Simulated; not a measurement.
# Charge state 0 of H_F in KF (Fm-3m), part 2 of 2

One charge state (0) of a hydrogen on a lattice site in KF (Fm-3m), run in a cell of 54 host atoms with 1 F taken out and 1 H put in.

Plane-wave PAW DFT, PBEsol and HSE06; relaxation and single points of a defect supercell.

So far: Set-up; Geometry, PBEsol.

## (3) Geometry, HSE06

Level of this step: plane-wave PAW DFT, HSE06; relaxation of all atoms of a supercell; PAW set soft_1.

A change of functional changes the forces, most of all where a carrier localises, so the structure is relaxed again under HSE06.

The sampling is now the zone centre alone.

q0.hrelax/input.yaml

```yaml
crystal:
  checkpoint: "../q0.relax.run"
  host: checkpoint
basis:
  ecutwfc: 420
  xc_grid: 2
hamiltonian:
  xc: hse06
  pseudopotentials: { kind: paw, paw: { folder: soft_1 } }
kpoints:
  mp_grid: { grid: [1, 1, 1] }
scf:
  occupations: { method: fixed }
  max_iter: 80
output:
  forces: true
  charged_corrections:
    epsilon: 2.02
    static_epsilon: 6.21
    defect_position: [0.5, 0.5, 0.5]
relax:
  f_tol: 0.03
  max_steps: 40
  escape_saddle: false
checkpoint:
  read: "../q0.relax.run"
  write: "../q0.hrelax.run"
  compress: false
  write_wavefunctions: true
  write_every: 100000
```

Command:

```sh
> dft run input.yaml --threads 8 --pin off --max-ram 18841MiB --backend cpu --events-out ev --progress --plain --runs-dir out
```

Numbers of over 12 decimals in the logs are rounded to 6 here.

What it wrote:

```text
[...]
Warning: checkpoint.read: hamiltonian.xc differs: saved pbesol, current hse06; the SCF iterates under this deck's functional from the saved state
crystal.checkpoint: the structure is that of <dir>, a `relax` run, at its step 4: its result, under pbesol at a charge of 0 e; 54 atoms read, 0 with a starting moment; this deck's functional is hse06; crystal.structure_sha256 for this input is
exact exchange: scf.exx.singularity resolves to wigner_seitz, which cuts the screened interaction at the faces of the exchange supercell's Wigner-Seitz cell, so that each pair interacts once, at the shortest of its separations (the periodic images that this [...]
[...]
davidson cushion auto → on  (no smearing: the cushion is to keep the highest requested band from converging to the state above it; pin scf.eigensolver.cushion to override)
Crystal: 54 atoms, lattice volume = 1009.949 Å³
Basis set: ecut = 420 eV, 19795 PW (Γ), exchange–correlation on 160×160×160 points (8 copies of the dense FFT grid, shifted against one another)
Bands: 267, of which v1, the nominal top of the filled ones, is band 213 counted from 1 (212 counted from 0)
Symmetry: 1 space group operations
[...]
k-points: 1
[...]
SCF iter   8: F=-62622.579635 eV  HF=-62622.579635 eV  |F-HF|=9.23e-9  |Δ(HF+E_count)|=   7.61e-8  Δρ=2.20e-6  dr2=2.38e-8  ethr=2.48e-11  ⟨swp⟩=6.0  Hψ=816  notcnv=0  defer=1
SCF 1 converged in 8 iterations: F = -62622.579635 eV  dr2 = 2.38e-8
[...]
Exchange kernel: α = 0.2500, screened, ω = 0.2079 Å⁻¹, Wigner–Seitz truncation, v(0) = 920.7640 eV·Å³, q-mesh 1×1×1, nearest image of the exchange supercell L = 11.26 Å, pair-density grid 45×45×45, without the augmentation charges, whose exchange is taken in [...]
Frozen-core exchange: fock
[...]
SCF iter   1: F=—  HF=-62641.784002 eV  |F-HF|=—  |Δ(HF+E_count)|=         —  Δρ=7.24e-3  dr2=6.73e-1  ethr=7.19e-5  ⟨swp⟩=5.0  Hψ=1455  notcnv=0
eigensolver tolerance schedule calibrated: the retry pair's looser diagonalisation under-reported the residual by θ = 0.50 (0.16/decade); [...]
SCF iter   2: F=—  HF=-62641.608338 eV  |F-HF|=—  |Δ(HF+E_count)|=   1.76e-1  Δρ=5.61e-3  dr2=1.12e-1  ethr=5.69e-5  ⟨swp⟩=4.0  Hψ=844  notcnv=0
[...]
SCF iter   7: F=-62641.659905 eV  HF=-62641.659910 eV  |F-HF|=5.70e-6  |Δ(HF+E_count)|=   7.57e-4  Δρ=3.91e-5  dr2=1.93e-5  ethr=3.96e-9  ⟨swp⟩=5.0  Hψ=1067  notcnv=0
SCF 2 stopped early in 7 iterations: F = -62641.659905 eV  dr2 = 1.93e-5
  Residual-converged pass: ⟨swp⟩=3.0  Hψ=649  notcnv=0  max |occ|·‖R‖ = 5.1e-6 eV (tolerance 6.7e-6 eV)  dr2=1.93e-5  dr2_onsite=1.03e-6  max |Δocc| = 0.0e0
hybrid outer 1: dexx = +1.012e-1 eV, tail = 1.75e-4 eV
SCF iter   1: F=—  HF=-62641.661261 eV  |F-HF|=—  |Δ(HF+E_count)|=         —  Δρ=8.80e-5  dr2=5.28e-5  ethr=2.05e-7  ⟨swp⟩=3.0  Hψ=668  notcnv=0
[...]
SCF iter   4: F=-62641.661247 eV  HF=-62641.661247 eV  |F-HF|=7.66e-8  |Δ(HF+E_count)|=   2.16e-8  Δρ=3.64e-6  dr2=8.31e-8  ethr=3.79e-11  ⟨swp⟩=4.0  Hψ=807  notcnv=0
SCF 3 converged in 4 iterations: F = -62641.661247 eV  dr2 = 8.31e-8
[...]
hybrid outer 2: dexx = +2.007e-6 eV, tail = 2.27e-7 eV, Δε = 1.85e-3 eV (about 7.28e-5 eV left of the loop's levels), ΔF = 1.32e-3 eV/Å (tail 3.28e-4)
relax step   1: F+E_penalty+E_count = -62641.66124796 eV  Δ(F+E_penalty+E_count) = +0.000e0 eV  max|allowed force component| = 3.587e-2 eV/Å  Δτ_max = 0.0000 Å  (19 SCF iters, accepted)
[...]
relax step   2: F+E_penalty+E_count = -62641.66028280 eV  Δ(F+E_penalty+E_count) = +9.652e-4 eV  max|allowed force component| = 4.517e-2 eV/Å  Δτ_max = 0.0253 Å  (12 SCF iters, rejected (line search))
[...]
relax step   3: F+E_penalty+E_count = -62641.66253061 eV  Δ(F+E_penalty+E_count) = -1.283e-3 eV  max|allowed force component| = 1.809e-3 eV/Å  Δτ_max = 0.0108 Å  (10 SCF iters, accepted)
hybrid SCF converged: 2 outer / 10 inner (+0 warm-up), last move |dexx| = 1.79e-6 eV, tail = 4.20e-8 eV
Stability not checked: this state was not tested for a lower state beside it, because the functional holds exact exchange (a hybrid, or Hartree-Fock), whose exchange loop this test does not read (fock_operator; see scf.lower_state_search)
Free energy (F): -62641.662531 eV
[...]
Internal energy: -62641.662531 eV  (E = F + TS)
E sigma→0 (E₀):  -62641.662531 eV
Fermi energy:    2.989732 eV
[...]
--- Forces (eV/Å), atoms counted from 1 ---
  atom   1  K      0.00031264    -0.00015920     0.00033168
  atom   2  F      0.00029650     0.00017992     0.00053683
  [... 13 atoms left out ...]
  atom  16  F      0.00030324    -0.00013272     0.00048061
  [... 7 atoms left out ...]
  atom  24  F      0.00006765     0.00000269    -0.00025939
  [... 3 atoms left out ...]
  atom  28  H      0.00056935    -0.00024414     0.00000978
  atom  29  K      0.00001754     0.00001329     0.00183862
  atom  30  F      0.00015315     0.00010629    -0.00008896
  [... 2 atoms left out ...]
  atom  33  K     -0.00021229     0.00106870    -0.00001633
  [... 1 atom left out ...]
  atom  35  K     -0.00166687     0.00012508     0.00005409
  [... 9 atoms left out ...]
  atom  45  K      0.00119204     0.00020359     0.00004239
  [... 1 atom left out ...]
  atom  47  K      0.00001277    -0.00167541     0.00016338
  [... 3 atoms left out ...]
  atom  51  K      0.00030203    -0.00021206    -0.00147227
  [... 3 atoms left out ...]
  max |Σ_I F_I| component: 1.60e-3 eV/Å
--- Band table (eV) ---
[...]
guard bands above this table: 25 of the run's 267 bands. The solve was not asked for them (output.publish_guard_bands: true or output.eigenvalues: true publishes all)
--- Relaxed structure (3 steps of the walk, 2 accepted, 0 SCFs on fresh bases) ---
  F+E_penalty+E_count = -62641.66253061 eV   max|allowed force component| = 1.809e-3 eV/Å
  atoms:
    - { symbol: K, position: [0.000330, -6.15780367835557e-5, -0.000215] }
    - { symbol: F, position: [0.166934, 0.166620, 0.166344] }
    [... 13 atoms left out ...]
    - { symbol: F, position: [0.166478, 0.833838, 0.499734] }
    [... 7 atoms left out ...]
    - { symbol: F, position: [0.500321, 0.166110, 0.833599] }
    [... 3 atoms left out ...]
    - { symbol: H, position: [0.500358, 0.499925, 0.499754] }
    - { symbol: K, position: [0.331415, 0.331080, 0.668650] }
    - { symbol: F, position: [0.500311, 0.499987, 0.833574] }
    [... 2 atoms left out ...]
    - { symbol: K, position: [0.331468, 0.668834, 0.330888] }
    [... 1 atom left out ...]
    - { symbol: K, position: [0.331431, 0.668870, 0.668617] }
    [... 9 atoms left out ...]
    - { symbol: K, position: [0.669197, 0.331110, 0.330856] }
    [... 1 atom left out ...]
    - { symbol: K, position: [0.669212, 0.331070, 0.668650] }
    [... 3 atoms left out ...]
    - { symbol: K, position: [0.669217, 0.668845, 0.330867] }
    [... 3 atoms left out ...]
```

Wall time 1.8 min (8 threads of Arm Neoverse V2, shared host); peak memory 2.1 GiB; 14 min of CPU time.

Step by step:

| step | energy less that of the first step (eV) | largest force component (eV/Å) |
| --- | --- | --- |
| 1 | 0.0000 | 0.0359 |
| 2 | 0.0010 | 0.0452 |
| 3 | -0.0013 | 0.0018 |

Relaxation step 2 was tried and not accepted.

The atoms that moved most (Å):

| atom | dx | dy | dz | length |
| --- | --- | --- | --- | --- |
| K29 | -0.001 | 0.000 | 0.011 | 0.011 |
| K35 | -0.009 | 0.001 | 0.001 | 0.010 |
| K47 | 0.000 | -0.009 | 0.003 | 0.009 |
| K51 | 0.002 | -0.003 | -0.007 | 0.007 |
| F42 | 0.001 | -0.007 | 0.000 | 0.007 |
| F26 | 0.005 | 0.002 | 0.002 | 0.006 |
| F6 | -0.002 | -0.001 | 0.005 | 0.006 |
| H28 | 0.005 | -0.003 | 0.000 | 0.006 |

The largest force component ends at 0.0018 eV/Å, within the tolerance of 0.03 eV/Å. The energy fell by 0.00 eV.

Neighbours of H28 at the end:

| atom | distance (Å) |
| --- | --- |
| K45 | 2.689 |
| K47 | 2.690 |
| K33 | 2.690 |
| K51 | 2.690 |
| K29 | 2.690 |
| K35 | 2.690 |
| F40 | 3.759 |
| F22 | 3.759 |
| F30 | 3.759 |
| F24 | 3.760 |
| F46 | 3.760 |
| F44 | 3.760 |
| F10 | 3.760 |
| F32 | 3.760 |
| F12 | 3.760 |
| F26 | 3.760 |

## (4) Levels and charges at this geometry

The energy is taken again at one point at (¼, ¼, ¼), on the same structure. This run also reports how far each state near the gap is spread.

The sampling is now one point at (¼, ¼, ¼).

q0.hybq/input.yaml

```yaml
crystal:
  checkpoint: "../q0.hrelax.run"
  host: checkpoint
basis:
  ecutwfc: 420
  xc_grid: 2
hamiltonian:
  xc: hse06
  pseudopotentials: { kind: paw, paw: { folder: soft_1 } }
kpoints:
  mp_grid: { grid: [1, 1, 1], shift: [0.25, 0.25, 0.25] }
scf:
  occupations: { method: fixed }
  max_iter: 80
output:
  forces: true
  charged_corrections:
    epsilon: 2.02
    static_epsilon: 6.21
    defect_position: [0.5, 0.5, 0.5]
  eigenvalues: true
  eigenstates: { localisation: true }
  populations: true
checkpoint:
  read: "../q0.hrelax.run"
  write: "../q0.hybq.run"
  compress: false
  write_wavefunctions: false
  write_every: 100000
```

What it wrote:

```text
[...]
Warning: kpoints.mp_grid.shift: disabling space-group detection — at a shift other than 0 and half a step a hybrid functional's run that is held to the crystal's symmetry can end above its lowest state, and by default nothing tells of it, so the full k-mesh [...]
[...]
Crystal: 54 atoms, lattice volume = 1009.949 Å³
Basis set: ecut = 420 eV, 19795 PW (Γ), exchange–correlation on 160×160×160 points (8 copies of the dense FFT grid, shifted against one another)
Bands: 267, of which v1, the nominal top of the filled ones, is band 213 counted from 1 (212 counted from 0)
Symmetry: 1 space group operations
k-points: 1
[...]
Stability of the state it starts from, as read at its close in the unpolarized treatment: not read, because the functional holds exact exchange (a hybrid, or Hartree-Fock), whose exchange loop this test does not read (fock_operator)
[...]
atom  33  K     -0.00054107     0.00287337    -0.00021983
  [... 1 atom left out ...]
  atom  35  K     -0.00351030     0.00034054     0.00028383
  [... 9 atoms left out ...]
  atom  45  K      0.00305218     0.00001397    -0.00007048
  [... 1 atom left out ...]
  atom  47  K      0.00017333    -0.00349356     0.00038380
  [... 3 atoms left out ...]
  atom  51  K      0.00052136     0.00001020    -0.00332936
  [... 3 atoms left out ...]
  max |Σ_I F_I| component: 3.58e-5 eV/Å
--- Band table (eV) ---
[...]
--- Löwdin populations: 54 sites ---
  site symbol       q [e]
     0      K      8.1282
     1      F      7.8044
  [... 7 atoms left out ...]
     9      F      7.8049
  [... 1 atom left out ...]
    11      F      7.8048
  [... 3 atoms left out ...]
    15      F      7.8048
  [... 11 atoms left out ...]
    27      H      1.6196
    28      K      8.1604
  [... 3 atoms left out ...]
    32      K      8.1604
  [... 1 atom left out ...]
    34      K      8.1604
  [... 9 atoms left out ...]
    44      K      8.1604
  [... 1 atom left out ...]
    46      K      8.1604
  [... 3 atoms left out ...]
    50      K      8.1604
  [... 3 atoms left out ...]
  spilling = 0.004282 (of n_electrons = 426.000000)
[key lines of the parts left out:]
Free energy (F): -62641.664684 eV
Fermi energy:    3.000465 eV
```

It took 1.8 min on 8 threads; peak memory 2.7 GiB; 14 min of CPU time.

In the SCF lines HF is the Harris–Foulkes energy and dr2 the Hartree energy of the density residual, in eV; the loop may stop once dr2 is under the threshold and the program's other checks hold. Hψ counts applications of the Hamiltonian.

Under HSE06 at one point at (¼, ¼, ¼) the largest force component on this structure is 0.00 eV/Å.

From eigenstates.tsv, first k-point; energies on the run's zero. The participation number counts the atoms that a state is spread over, of 54; bands count from 0.

| spin | band | energy (eV) | occupation | participation | largest share on | share |
| --- | --- | --- | --- | --- | --- | --- |
| both | 207 | -0.135 | 2.00 | 19.2 | F54 | 0.08 |
| both | 208 | -0.135 | 2.00 | 19.1 | F54 | 0.08 |
| both | 209 | -0.133 | 2.00 | 22.2 | F8 | 0.06 |
| both | 210 | -0.098 | 2.00 | 23.8 | F54 | 0.06 |
| both | 211 | -0.098 | 2.00 | 23.8 | F54 | 0.06 |
| both | 212 | 3.001 | 2.00 | 1.4 | H28 | 0.83 |
| both | 213 | 8.547 | 0.00 | 53.1 | F4 | 0.02 |
| both | 214 | 9.738 | 0.00 | 48.7 | H28 | 0.05 |
| both | 215 | 10.081 | 0.00 | 19.9 | H28 | 0.15 |
| both | 216 | 10.081 | 0.00 | 19.9 | H28 | 0.15 |
| both | 217 | 10.405 | 0.00 | 33.6 | H28 | 0.09 |

Under HSE06 at one point at (¼, ¼, ¼), the highest filled state is spread over 1 of 54 atoms, and the lowest empty one, 5.55 eV above it, is spread over 53 of 54 atoms.

Löwdin populations of the atoms near the centre, and their excess over far atoms of the same element, which can also hold differences between inequivalent host sites (the log counts sites from 0):

| atom | distance from the centre (Å) | electrons | excess |
| --- | --- | --- | --- |
| H28 | 0.00 | 1.620 | - |
| K35 | 2.69 | 8.160 | 0.033 |
| K29 | 2.69 | 8.160 | 0.033 |
| K33 | 2.69 | 8.160 | 0.033 |
| K47 | 2.69 | 8.160 | 0.033 |
| K45 | 2.69 | 8.160 | 0.033 |
| K51 | 2.69 | 8.160 | 0.033 |
| F12 | 3.76 | 7.805 | 0.000 |

From the caveats of place-levels on the HSE06 run of this state at one point at (¼, ¼, ¼), each cut to its opening words:

- charge 0: its alignment with the host at atomic sites is doubtful: the cell is too small to show whether the defect's potential has decayed: take a larger one

## (5) What came out

| Item | Value |
| --- | --- |
| charge | 0 |
| total moment | none, the run has no spin polarisation |
| energy gained in the first finished relaxation of this state as set up | 0.20 eV, from the randomly displaced start |
| largest displacement from the ideal sites (HSE06) | 0.04 Å, counted against the far atoms |
| neighbours of H28 (HSE06) | K 2.69, K 2.69, K 2.69, K 2.69, K 2.69, K 2.69 Å |
| move of H28 off its site | 0.00 Å |
| highest filled state at the first k-point | spread over 1 of 54 atoms |
| lowest empty state at the first k-point | 5.55 eV above it, spread over 53 of 54 atoms |

In words: At charge 0 the cell relaxes by 0.20 eV from its start (a figure that depends in part on that start) in its first finished relaxation; after the last one (HSE06) atoms stand up to 0.04 Å from the ideal sites; at the first k-point the highest filled state is spread over 1 of 54 atoms and the lowest empty one lies 5.55 eV above it. place-levels (HSE06) holds charge 0 at 0 μB, and puts (+1/0) at 2.71 eV and (0/−1) at 8.35 eV (with band filling) above the valence top, with a gap of 8.30 eV. The energy fell by 0.200 eV from the randomly displaced start; against the sites as typed, K29 ends farthest off, by 0.05 Å, once the mean shift is taken out. Under HSE06, from the first step to the last the energy fell by 0.001 eV, and the largest move was 0.011 Å (K29). What this leaves open: one k-point off the zone centre stands for the whole zone.

[Logs are printed without paths, hosts, clocks, repeated set-up lines and the standing remarks that a program may print on its own settings, such as how far it seeks lower states.]

[Hosts, paths, dates, database ids (printed as entryN), source tags and the programs' standing remarks are cut or masked in the printed files.]

[A defect's name tells the site on which it was built; relaxed atoms can leave that site.]

[For some hosts the program warned that the k-mesh of the response run may be too coarse for force constants and the static dielectric constant; such warnings are not shown here.]
